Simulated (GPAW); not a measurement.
Records of electronic-structure calculations.

F K-edge XANES of ScF3 (R-3c). Symmetry: R-3c, No. 167, trigonal system. The conventional cell has a = 5.244 Å, b = 5.244 Å, c = 14.109 Å, α = 90.00°, β = 90.00°, γ = 120.00°. Sc has 6 F at 1.99 Å nearest. F has 2 Sc at 1.99 Å nearest. Farther neighbours and most contacts between anions are not listed. The calculation used X-ray absorption from dipole matrix elements to empty bands, plane-wave PAW LDA (and 1 further level or step) in GPAW 26.7.0, with absorber element F, edge K, core hole FCH, cutoff 500 eV, 4×4×4 k-mesh, smearing width 0.02 eV, charge keyword 0 e, hole distance 5.244 Å, k mesh spectrum 5×5×5, empty bands 80, core width tabulated 0.2089 eV in one of its runs. The absorber and edge are F K, atom 3 of the ground-state input (counted from 1). The surroundings are 2 Sc at 1.99 Å (bent, 149°, site symmetry 2) and the highest intensity below 16 eV is 0.5 eV above the zero, height 1.62. The photon energy of the zero, with the added terms is 680.5 eV (raw 690.4 eV; LDA puts this hole about 5 eV below PBE, itself good to a few eV). It took 7 runs, 8.2 min in all on 4 MPI ranks of Intel Xeon Platinum 8488C (Sapphire Rapids), shared host (the runs of this entry). The F K edge of atom 3, with 2 Sc at 1.99 Å (bent, 149°, site symmetry 2), has its highest intensity of the first 16 eV at 0.5 eV above the zero, near 681 eV in photon energy (LDA puts this hole about 5 eV below PBE, itself good to a few eV), 1.6 times the mean level of the first 20 eV (Gaussian full width 0.9 eV up to 4 eV, rising linearly to 3.5 eV at 25 eV). With each curve scaled to its own mean, the area from −2 to 6 eV with the hole is 6.2 against 6.9, and the centre of weight from −1 to 20 eV moves by +0.2 eV (first and strongest maxima below 20 eV: 0.8 eV (2.17), 4.0 eV (1.66) and 9.7 eV (1.43) without the hole, 0.5 eV (1.62), 3.2 eV (1.44) and 9.5 eV (1.49) with it): the weight at the onset falls, probably as the absorber's own filled states drop away from the neighbours' empty ones and mix less with them. The holes are only 5.2 Å apart, so the shape is probably not converged with cell size; no larger cell was run here. The mesh is coarse (0.29 Å⁻¹ between points), so small maxima may be mesh ripples. The structure is a published determination, not relaxed.

```xyz
8
Lattice="2.6222 1.5139 4.7031 -2.6222 1.5139 4.7031 0.0000 -3.0279 4.7031" Properties=species:S:1:pos:R:3 pbc="T T T"
Sc    0.0000    0.0000    0.0000
Sc    0.0000    0.0000    7.0546
F    -1.5794   -0.2923    8.2304
F     0.5365    1.5139    8.2304
F     1.0429   -1.2216    8.2304
F     1.5794    0.2923    5.8788
F    -0.5365   -1.5139    5.8788
F    -1.0429    1.2216    5.8788
```

[Logs are printed without paths, hosts, clocks, repeated set-up lines and the standing remarks that a program may print on its own settings, such as how far it seeks lower states.]

[Hosts, paths, dates, database ids (printed as entryN), source tags and the programs' standing remarks are cut or masked in the printed files.]

[Lists of maxima count a maximum above −3 eV only where it reaches 4 % of the highest in the window and stands out from its surroundings by 2 % of it (1.5 % where it reaches 55 %); shoulders and weaker maxima are passed over, and of the rest the first, up to two pre-edge ones and the few strongest are named.]
